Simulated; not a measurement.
# Cost against accuracy in the optics of MgS (model structure), part 2 of 2

Aim: to see which settings the spectrum of MgS (model structure) depends on, and what each costs. The cell was made here by substitution or stacking, whether or not such a phase is known.

DFT, PBE, plane-wave PAW, default files, scalar-relativistic, independent-particle optical response without local fields.

So far. Step 4 (Coarser mesh, 4×4×1): The static polarisability stays at 1.37 Å, the least direct gap stays at 4.23 eV, the onset stays at 4.23 eV and the strongest peak stays at 7.66 eV, in 42 % of the base run's time. Step 5 (Line width, 0.03 eV): The static polarisability stays at 1.37 Å, the least direct gap stays at 4.23 eV, the onset stays at 4.23 eV and the strongest peak goes from 7.66 to 7.61 eV, at about the same cost.

### Step 7. Functional LDA

The cell stays as it is, so only the potential changes with the functional.

This step: DFT, LDA, plane-wave PAW, default files, scalar-relativistic, independent-particle optical response without local fields.

The input, input.yaml:

```yaml
crystal:
  lattice:
    - [4.4330362586, 0.0, 0.0]
    - [0.0, 4.4330362586, 0.0]
    - [0.0, 0.0, 17.23]
  atoms:
    - { symbol: S, position: [0.0, 0.0, 0.564644076] }
    - { symbol: S, position: [0.5, 0.5, 0.435355924] }
    - { symbol: Mg, position: [0.5, 0.0, 0.5] }
    - { symbol: Mg, position: [0.0, 0.5, 0.5] }
kpoints:
  mp_grid: { grid: [6, 6, 1] }
scf:
  occupations: { method: fixed }
hamiltonian:
  xc: lda
  pseudopotentials: { kind: paw }
output:
  optics:
    e_range: [0, 10]
    de: 0.05
    sigma: 0.15
    nscf_kmesh: { grid: [12, 12, 1] }
    bands: { spectra_wanted_up_to: 10 }
```

Launch:

```console
dft run input.yaml --threads 4 --pin off --max-ram 8192MiB --backend cpu --events-out ev --progress --plain --runs-dir out
```

Numbers of over 12 decimals in the logs are rounded to 6 here.

What it wrote:

```text
[...]
Crystal: 4 atoms, lattice volume = 338.601 Å³
Basis set: ecut = 420 eV, 6665 PW (Γ)
Bands: 20, of which v1, the nominal top of the filled ones, is band 16 counted from 1 (15 counted from 0)
[...]
k-points: 10 of 36
[...]
SCF 1 converged in 9 iterations: F = -5547.011413 eV  dr2 = 1.15e-12
[...]
SCF converged after 9 iterations
Free energy (F): -5547.011413 eV
[...]
Fermi energy:    -4.307922 eV
[...]
(head of the table of spectra)
# eps_inf(xx yy zz) = 2.058458 2.058458 1.806643
# eps_inf_bands = all
# eps_inf_summed_bands(xx yy zz) = 2.039776 2.039776 1.784636
# eps_inf_completed(xx yy zz) = 2.058458 2.058458 1.806643
# k_sum = mesh_cells
# eps2_relative_error = 0.0007
# eps_inf_relative_error = 0.0041
# f_sum_n_eff(xx yy zz) = 13.425306 13.425306 13.032605 of n_electrons = 32.000000
# f_sum_n_eff_momentum_only(xx yy zz) = 16.161788 16.161788 15.727932
# n_bands = 44
# n_bands_set_by = photon_energy
# valid_up_to_ev = 12.916047
# evaluated_top_ev = 89.650000
# all_electron_strengths = true
# band_completion = completed
# lanczos_steps = 11
# wanted_up_to_ev = 10.000000
# change_inside_cells = 0.0014 (estimated)
```

Run time: 18 s. Hardware: 4 threads of Intel Xeon Platinum 8488C (Sapphire Rapids), shared host; peak memory 1 GiB; 66 s of CPU time.

Numbers from this step:

* static polarisability along x: 1.451 Å
* onset (0.5 % absorbance, or the direct gap if higher): 4.014 eV
* strongest absorbance peak: 6.193 eV
* peak absorbance: 15.59 %
* least direct gap on the mesh: 4.014 eV
* bands summed: 44
* spectra valid up to: 12.92 eV
* electrons in the f-sum: 13.43

The absorbance of the free sheet has structure finer than the step of the table below, so its rows give means over 0.25 eV, whole bins alone (the curve runs from 0 to 10 eV). Peaks (eV: height): base run 6.400: 15.2, 7.100: 13.7, 7.650: 15.4; functional LDA 6.200: 15.6, 7.650: 13.6.

The runs together. The absorbance of the free sheet by photon energy; means over each step:

```csv
photon energy (eV),base run (%),functional LDA (%)
3.50,0,5.8e-5
3.75,2.3e-4,0.0583
4.00,0.115,1.22
4.25,1.50,2.51
4.50,2.50,2.68
4.75,2.77,4.42
5.00,4.75,6.24
5.25,6.31,6.81
5.50,6.71,8.26
5.75,10.2,14.1
6.00,14.0,15.0
6.25,15.0,15.0
6.50,14.3,11.5
6.75,11.4,11.4
7.00,13.0,12.9
7.25,12.0,12.1
7.50,12.4,12.8
7.75,14.4,13.0
8.00,12.5,11.6
8.25,11.6,10.5
8.50,11.4,10.3
8.75,8.05,7.19
9.00,6.01,5.42
9.25,4.95,3.70
9.50,3.33,3.00
9.75,2.54,2.54
```

The static polarisability goes from 1.37 to 1.45 Å, the least direct gap goes from 4.23 to 4.01 eV, the onset goes from 4.23 to 4.01 eV and the strongest peak goes from 7.66 to 6.19 eV, in 80 % of the base run's time.

### Step 8. Scissors of 0.8 eV

A scissors shift moves all empty bands up rigidly, as a cheap stand-in for the quasiparticle correction.

This step: DFT, PBE, plane-wave PAW, default files, scalar-relativistic, independent-particle optical response without local fields.

input.yaml, as its differences from that of step 7:

```diff
@@ -15,3 +15,3 @@
 hamiltonian:
-  xc: lda
+  xc: pbe
   pseudopotentials: { kind: paw }
@@ -22,2 +22,3 @@
     sigma: 0.15
+    scissors: 0.8
     nscf_kmesh: { grid: [12, 12, 1] }
```

What it wrote:

```text
[...]
Crystal: 4 atoms, lattice volume = 338.601 Å³
Basis set: ecut = 420 eV, 6665 PW (Γ)
Bands: 20, of which v1, the nominal top of the filled ones, is band 16 counted from 1 (15 counted from 0)
[...]
k-points: 10 of 36
[...]
SCF 1 converged in 8 iterations: F = -5656.703800 eV  dr2 = 5.85e-12
[...]
SCF converged after 8 iterations
Free energy (F): -5656.703800 eV
[...]
Fermi energy:    -4.122849 eV
[...]
(head of the table of spectra)
# eps_inf(xx yy zz) = 1.892264 1.892264 1.705077
# eps_inf_bands = all
# eps_inf_summed_bands(xx yy zz) = 1.870897 1.870897 1.679091
# eps_inf_completed(xx yy zz) = 1.892264 1.892264 1.705077
# k_sum = mesh_cells
# eps2_relative_error = 0.0007
# eps_inf_relative_error = 0.0046
# f_sum_n_eff(xx yy zz) = 13.166402 13.166402 12.697773 of n_electrons = 32.000000
# f_sum_n_eff_momentum_only(xx yy zz) = 15.771499 15.771499 15.230275
# n_bands = 41
# n_bands_set_by = photon_energy
# valid_up_to_ev = 13.243042
# evaluated_top_ev = 90.150000
# all_electron_strengths = true
# band_completion = completed
# lanczos_steps = 10
# wanted_up_to_ev = 10.000000
# change_inside_cells = 0.0009 (estimated)
```

The job ended after 21 s (4 threads; peak memory 0.98 GiB).

This step gave:

| Item | Value |
| --- | --- |
| static polarisability along x | 1.223 Å |
| onset (0.5 % absorbance, or the direct gap if higher) | 5.025 eV |
| strongest absorbance peak | 7.190 eV |
| peak absorbance | 16.76 % |
| least direct gap on the mesh | 5.025 eV |
| bands summed | 41 |
| spectra valid up to | 13.24 eV |
| electrons in the f-sum | 13.17 |

The absorbance of the free sheet has structure finer than the step of the table below, so its rows give means over 0.5 eV, whole bins alone (the curve runs from 0 to 10 eV). Peaks (eV: height): base run 6.40: 15.2, 7.10: 13.7, 7.65: 15.4; scissors of 0.8 eV 7.20: 16.8, 7.90: 15.0, 8.45: 16.7.

The runs together. The absorbance of the free sheet by photon energy; means over each step:

```csv
photon energy (eV),base run (%),scissors of 0.8 eV (%)
3.5,0,0
4.0,0.298,0
4.5,2.40,0.00112
5.0,4.64,1.39
5.5,7.06,3.31
6.0,13.8,6.81
6.5,13.8,10.6
7.0,12.5,16.3
7.5,12.7,13.6
8.0,12.6,13.4
8.5,10.8,14.9
9.0,6.09,12.9
9.5,3.42,9.67
```

The static polarisability goes from 1.37 to 1.22 Å, the least direct gap goes from 4.23 to 5.03 eV, the onset goes from 4.23 to 5.03 eV and the strongest peak, at 7.66 eV before, now lies at 7.19 eV (another peak of like height takes the lead), at about the same cost.

### Step 9. The ladder

Missteps, static runs and runs along another axis are left out of this table.

Times are for 4 threads of Intel Xeon Platinum 8488C (Sapphire Rapids), shared host. Results by setting:

```csv
no.,run,static polarisability along x (Å),"onset (0.5 % absorbance, or the direct gap if higher) (eV)",strongest absorbance peak (eV),time,memory (GiB)
1,spectrum,1.367,4.225,7.661,23 s,1.0
2,"coarser mesh, 4×4×1",1.367,4.225,7.660,9.6 s,0.91
3,"line width, 0.03 eV",1.367,4.225,7.614,23 s,0.98
4,functional LDA,1.451,4.014,6.193,18 s,1.0
5,scissors of 0.8 eV,1.223,5.025,7.190,21 s,0.98
```

### Step 10. What came out

```
static polarisability along x                         : 1.37 Å
onset (0.5 % absorbance, or the direct gap if higher) : 4.23 eV
strongest absorbance peak                             : 7.66 eV
peak absorbance                                       : 15.4 %
```

In words: The static polarisability, missteps apart, moves most in “scissors of 0.8 eV” (-11 %) and “functional LDA” (+6 %). It changes by under 1 % in “coarser mesh, 4×4×1” and “line width, 0.03 eV”. Lines 0.15 eV wide carry a tail of absorption under the direct gap, past the threshold already at 4.13 eV. Across the runs of step 9 the static polarisability along x runs from 1.22 Å (scissors of 0.8 eV) to 1.45 Å (functional LDA), while the wall time spans a factor of 2.4. Excitons and phonon-assisted transitions are missing, and so are local fields; PBE gaps are as a rule too small, which pulls the onset down and the polarisability up. In the base run ε includes the program's bounded estimate of what the bands above those summed add. In the base run the cell is 17.2 Å high, and the in-plane polarisability is (ε − 1) times that height over 4π; a run in another cell uses its own height.

[Logs are printed without paths, hosts, clocks, repeated set-up lines and the standing remarks that a program may print on its own settings, such as how far it seeks lower states.]

[Hosts, paths, dates, database ids (printed as entryN), source tags and the programs' standing remarks are cut or masked in the printed files.]
